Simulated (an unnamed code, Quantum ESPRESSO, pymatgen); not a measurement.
# Which functional reproduces the cell of TiO2 (Anatase)?, part 2 of 2

A determination of TiO2 (Anatase) (doi:10.1524/zkri.1972.136.3-4.273, 1972; from the Crystallography Open Database) has the symmetry I4_1/amd by its coordinates and, in the standard setting, a = 3.7842 Å, c = 9.5146 Å, at 298.15 K. Of 3 other database entries left by a screen for date, conditions and known doubts (one for each paper, copies merged, outliers from papers on other subjects dropped), 3 agree within 0.3 % on the edges; their volumes differ by 0.0 to +0.1 %. The database also has entries of this formula in P4_2/mnm, Pbca and Pbcn, which weren't examined. The runs start from another database entry of the same phase, one of these (a = 3.7850 Å, c = 9.5196 Å). The calculations give a static lattice, without the thermal and zero-point expansion that the measured cell holds, so a cell somewhat smaller than measured can be the better one. How near does each level of theory come, and at what cost?

Plane-wave DFT relaxations.

So far, conv a (Å): step 2 (PBE, the base run) 3.80; step 3 (LDA) 3.74; step 4 (PBEsol) 3.77.

## 6. r2SCAN

Level of this step: DFT, r2SCAN, plane waves, PAW files of the set soft_1, scalar-relativistic, no spin, cell and ions relaxed at zero pressure, no thermal or zero-point expansion; PAW set soft_1 (unnamed code).

One rung up, r2SCAN tells covalent, metallic and weak bonds apart. The cutoff is 500 eV.

File input.yaml:

```yaml
crystal:
  lattice:
    - [-1.8925, 1.8925, 4.7598]
    - [1.8925, -1.8925, 4.7598]
    - [1.8925, 1.8925, -4.7598]
  atoms:
    - { symbol: Ti, position: [0.0, 0.0, 0.0] }
    - { symbol: Ti, position: [0.75, 0.25, 0.5] }
    - { symbol: O, position: [0.21017, 0.21017, 0.0] }
    - { symbol: O, position: [0.96017, 0.46017, 0.5] }
    - { symbol: O, position: [0.53983, 0.03983, 0.5] }
    - { symbol: O, position: [0.78983, 0.78983, 0.0] }
kpoints:
  mp_grid: { grid: [10, 10, 10] }
scf:
  occupations: { method: fermi_dirac, width: 0.05 }
hamiltonian:
  xc: r2scan
  pseudopotentials: { kind: paw, paw: { folder: soft_1 } }
relax:
  f_tol: 0.01
  max_steps: 60
  cell: { stress_tol: 0.02 }
output:
  forces: true
  stress: true
```

Command:

```sh
> dft run input.yaml --threads 4 --pin off --max-ram 10240MiB --backend cpu --events-out ev --progress --plain --runs-dir out
```

Numbers of over 12 decimals in the logs are rounded to 6 here.

The program printed:

```text
[...]
Crystal: 6 atoms, lattice volume = 68.190 Å³
Basis set: ecut = 500 eV, 1693 PW (Γ), FFT grids on a1+a3, a2+a3, a3, exchange–correlation on 120×120×160 points (64 copies of the dense FFT grid, shifted against one another)
Bands: 30, of which v1, the nominal top of the filled ones, is band 24 counted from 1 (23 counted from 0)
Symmetry: 16 space group operations
[...]
cell:  # Å, volume = 68.4322 Å³
    - [-1.889008, 1.889008, 4.794387]
    - [1.889008, -1.889008, 4.794387]
    - [1.889008, 1.889008, -4.794387]
  atoms:
    - { symbol: Ti, position: [0, 0, 0] }
    - { symbol: Ti, position: [0.75, 0.25, 0.5] }
    - { symbol: O, position: [0.207206, 0.207206, 0] }
    - { symbol: O, position: [0.957206, 0.457206, 0.5] }
    - { symbol: O, position: [0.542794, 0.042794, 0.5] }
    - { symbol: O, position: [0.792794, 0.792794, 0] }
[key lines of the parts left out:]
SCF converged after 6 iterations
Free energy (F): -7292.659287 eV
Fermi energy:    8.150071 eV
P = ⅓ Tr σ = -0.0005 GPa (-0.005 kbar)
```

Wall time 42 s (4 threads of Arm Neoverse V1, shared host); peak memory 0.69 GiB.

The PAW files were generated with PBE; the program regenerates their frozen core for this functional.

Conventional cell: a = 3.7780 Å (-0.16 %), c = 9.5888 Å (+0.78 %); volume 11.405 Å³ an atom.

r2SCAN: volume error +0.5 %, against +2.8 % for PBE; the edges move by 1.19 % at most.

## 7. PBEsol (QE, GBRV)

Another program, Quantum ESPRESSO, with other potentials tests how much of the PBEsol result belongs to the implementation.

File pw.in:

```
&control
  calculation = 'vc-relax'
  pseudo_dir = './'
  outdir = './tmp'
  disk_io = 'none'
  tstress = .true.
  tprnfor = .true.
  forc_conv_thr = 3.89e-04
  etot_conv_thr = 1.0e-4
  nstep = 60
/
&system
  ibrav = 0
  nat = 6
  ntyp = 2
  ecutwfc = 40
  ecutrho = 240
  occupations = 'smearing'
  smearing = 'fd'
  degauss = 0.00367
/
&electrons
  conv_thr = 3.0e-08
  mixing_beta = 0.4
  electron_maxstep = 120
/
&ions
/
&cell
  press_conv_thr = 0.15
/
ATOMIC_SPECIES
  Ti 47.867 ti_pbesol_v1.4.uspp.F.UPF
  O 15.999 o_pbesol_v1.2.uspp.F.UPF
CELL_PARAMETERS angstrom
  -1.89250000 1.89250000 4.75980000
  1.89250000 -1.89250000 4.75980000
  1.89250000 1.89250000 -4.75980000
ATOMIC_POSITIONS crystal
  Ti 0.00000000 0.00000000 0.00000000
  Ti 0.75000000 0.25000000 0.50000000
  O 0.21017000 0.21017000 0.00000000
  O 0.96017000 0.46017000 0.50000000
  O 0.53983000 0.03983000 0.50000000
  O 0.78983000 0.78983000 0.00000000
K_POINTS automatic
  10 10 10 0 0 0
```

Command:

```sh
> OMP_NUM_THREADS=1 mpirun -n 4 pw.x -nk 4 -in pw.in > pw.x.log
```

The program printed:

```text
Program PWSCF v.7.5 starts

     This program is part of the open-source Quantum ESPRESSO suite
     for quantum simulation of materials; please cite
         "P. Giannozzi et al., J. Phys.:Condens. Matter 21 395502 (2009);
         "P. Giannozzi et al., J. Phys.:Condens. Matter 29 465901 (2017);
         "P. Giannozzi et al., J. Chem. Phys. 152 154105 (2020);
          URL
     in publications or presentations arising from this work. More details at

[...]
-0.00000000  -0.00000041  -0.00000000           -0.00       -0.06       -0.00
  -0.00000000  -0.00000000   0.00000030           -0.00       -0.00        0.04

     Message from routine punch:
     Nothing written, as per user request (disk_io='none')

     [... timings left out ...]
=------------------------------------------------------------------------------=
   JOB DONE.
=------------------------------------------------------------------------------=
[key lines of the parts left out:]
!    total energy              =    -367.99615628 Ry
the Fermi energy is     8.3374 ev
convergence has been achieved in  15 iterations
```

Conventional cell: a = 3.7729 Å (-0.30 %), c = 9.5518 Å (+0.39 %); volume 11.330 Å³ an atom.

PBEsol (QE, GBRV): volume error -0.2 %, against -0.3 % for PBEsol; the edges move by 0.08 % at most.

## 8. PBE-D4

Semilocal functionals miss long-range dispersion, so an attractive term is added, which should shrink the cell. D4 scales its coefficients with the atomic charges, which D3 doesn't.

input.yaml, as its differences from that of step 6:

```diff
@@ -17,4 +17,5 @@
 hamiltonian:
-  xc: r2scan
+  xc: pbe
   pseudopotentials: { kind: paw, paw: { folder: soft_1 } }
+  dispersion: d4
 relax:
```

Command:

```sh
> dft run input.yaml --threads 4 --pin off --max-ram 10240MiB --backend cpu --events-out ev --progress --plain --runs-dir out
```

The program printed:

```text
[...]
Crystal: 6 atoms, lattice volume = 68.190 Å³
Basis set: ecut = 420 eV, 1323 PW (Γ), FFT grids on a1+a3, a2+a3, a3, exchange–correlation on 54×54×80 points (8 copies of the dense FFT grid, shifted against one another)
Bands: 30, of which v1, the nominal top of the filled ones, is band 24 counted from 1 (23 counted from 0)
Symmetry: 16 space group operations
[...]
cell:  # Å, volume = 68.7146 Å³
    - [-1.891216, 1.891216, 4.802930]
    - [1.891216, -1.891216, 4.802930]
    - [1.891216, 1.891216, -4.802930]
  atoms:
    - { symbol: Ti, position: [0, 0, 0] }
    - { symbol: Ti, position: [0.75, 0.25, 0.5] }
    - { symbol: O, position: [0.207474, 0.207474, 0] }
    - { symbol: O, position: [0.957474, 0.457474, 0.5] }
    - { symbol: O, position: [0.542526, 0.042526, 0.5] }
    - { symbol: O, position: [0.792526, 0.792526, 0] }
[key lines of the parts left out:]
SCF converged after 5 iterations
Free energy (F): -7278.624077 eV
Fermi energy:    8.270994 eV
P = ⅓ Tr σ = 0.0017 GPa (0.017 kbar)
```

Wall time 22 s (4 threads); peak memory 0.49 GiB.

Conventional cell: a = 3.7824 Å (-0.05 %), c = 9.6059 Å (+0.96 %); volume 11.452 Å³ an atom.

PBE-D4: volume error +0.9 %, against +2.8 % for PBE; the edges move by 1.01 % at most.

## 9. r2SCAN+rVV10

A dispersion term is added to r2SCAN, to see how much it pulls the cell in. rVV10 is a nonlocal functional of the density, not a sum over atom pairs. The cutoff is 500 eV.

input.yaml, as its differences from that of step 8:

```diff
@@ -17,5 +17,5 @@
 hamiltonian:
-  xc: pbe
+  xc: r2scan
   pseudopotentials: { kind: paw, paw: { folder: soft_1 } }
-  dispersion: d4
+  dispersion: rvv10
 relax:
```

The program printed:

```text
[...]
Crystal: 6 atoms, lattice volume = 68.190 Å³
Basis set: ecut = 500 eV, 1693 PW (Γ), FFT grids on a1+a3, a2+a3, a3, exchange–correlation on 128×128×180 points (64 copies of the dense FFT grid, shifted against one another)
Bands: 30, of which v1, the nominal top of the filled ones, is band 24 counted from 1 (23 counted from 0)
Symmetry: 16 space group operations
[...]
cell:  # Å, volume = 67.9619 Å³
    - [-1.887733, 1.887733, 4.767864]
    - [1.887733, -1.887733, 4.767864]
    - [1.887733, 1.887733, -4.767864]
  atoms:
    - { symbol: Ti, position: [0, 0, 0] }
    - { symbol: Ti, position: [0.75, 0.25, 0.5] }
    - { symbol: O, position: [0.207981, 0.207981, 0] }
    - { symbol: O, position: [0.957981, 0.457981, 0.5] }
    - { symbol: O, position: [0.542019, 0.042019, 0.5] }
    - { symbol: O, position: [0.792019, 0.792019, 0] }
[key lines of the parts left out:]
SCF converged after 5 iterations
Free energy (F): -7290.093494 eV
Fermi energy:    8.230961 eV
P = ⅓ Tr σ = 0.0057 GPa (0.057 kbar)
```

Elapsed: 39 s, on 4 threads; peak memory 0.73 GiB.

Conventional cell: a = 3.7755 Å (-0.23 %), c = 9.5357 Å (+0.22 %); volume 11.327 Å³ an atom.

r2SCAN+rVV10: volume error -0.2 %, against +0.5 % for r2SCAN; the edges move by 0.55 % at most.

## 10. All runs together

```
              run  Δa (%)  Δc (%)     c/a  ΔV (%)  largest atom shift from the start (Å)  wall time
              PBE   +0.38   +1.99  2.5547    +2.8                                  0.037       36 s
              LDA   -1.17   -0.59  2.5292    -2.9                                  0.021       24 s
           PBEsol   -0.38   +0.43  2.5348    -0.3                                  0.026       22 s
           r2SCAN   -0.16   +0.78  2.5380    +0.5                                  0.028       42 s
PBEsol (QE, GBRV)   -0.30   +0.39  2.5317    -0.2                                  0.024          –
           PBE-D4   -0.05   +0.96  2.5396    +0.9                                  0.026       22 s
     r2SCAN+rVV10   -0.23   +0.22  2.5257    -0.2                                  0.021       39 s
```

The measured c/a is 2.5143. Shifts are changes of fractional coordinates times the final cell. The unnamed code times are on 4 threads of Arm Neoverse V1, shared host.

## 11. Outcome

```
measured volume                            : 11.354 Å³ an atom
range over the levels shown, base settings : -2.9 to +2.8 %
a, r2SCAN+rVV10                            : 3.7755 Å (measured 3.7842 Å)
c, r2SCAN+rVV10                            : 9.5357 Å (measured 9.5146 Å)
```

Among the levels shown here at base settings, second runs of a level in another program or with other potentials apart, nearest the measured volume is r2SCAN+rVV10 (-0.2 %) and furthest LDA (-2.9 %). Thermal and zero-point motion add to the measured volume, from a few tenths of a percent in stiff or open networks to a few percent in soft salts, soft metals and crystals of the lightest elements, and a static lattice lacks it, so the fair target lies somewhat below the measured value, by an amount that wasn't calculated. The order among levels that lie close together is therefore not settled, and convergence was looked at for the base level at most. LDA and PBE bracket the measured volume, as they mostly do. Dispersion changes the volume by -1.9 points in PBE-D4 and -0.7 points in r2SCAN+rVV10. PBEsol (QE, GBRV) lands +0.1 points from the PBEsol run in the unnamed code; its own cutoff and mesh weren't tested. Among the unnamed-code levels shown, wall times run from 22 s (PBEsol) to 42 s (r2SCAN); they depend on the number of relaxation steps and on a shared host as well as on the functional. The series held 16 more runs that this account leaves out, of which 6 used unsound settings on purpose. Further levels at base settings are among them, so «nearest», «furthest» and the ranges hold for the levels shown alone.

[Logs are printed without paths, hosts, clocks, repeated set-up lines and the standing remarks that a program may print on its own settings, such as how far it seeks lower states.]

[Hosts, paths, dates, database ids (printed as entryN), source tags and the programs' standing remarks are cut or masked in the printed files.]

[Quantum ESPRESSO's closing line is left out.]
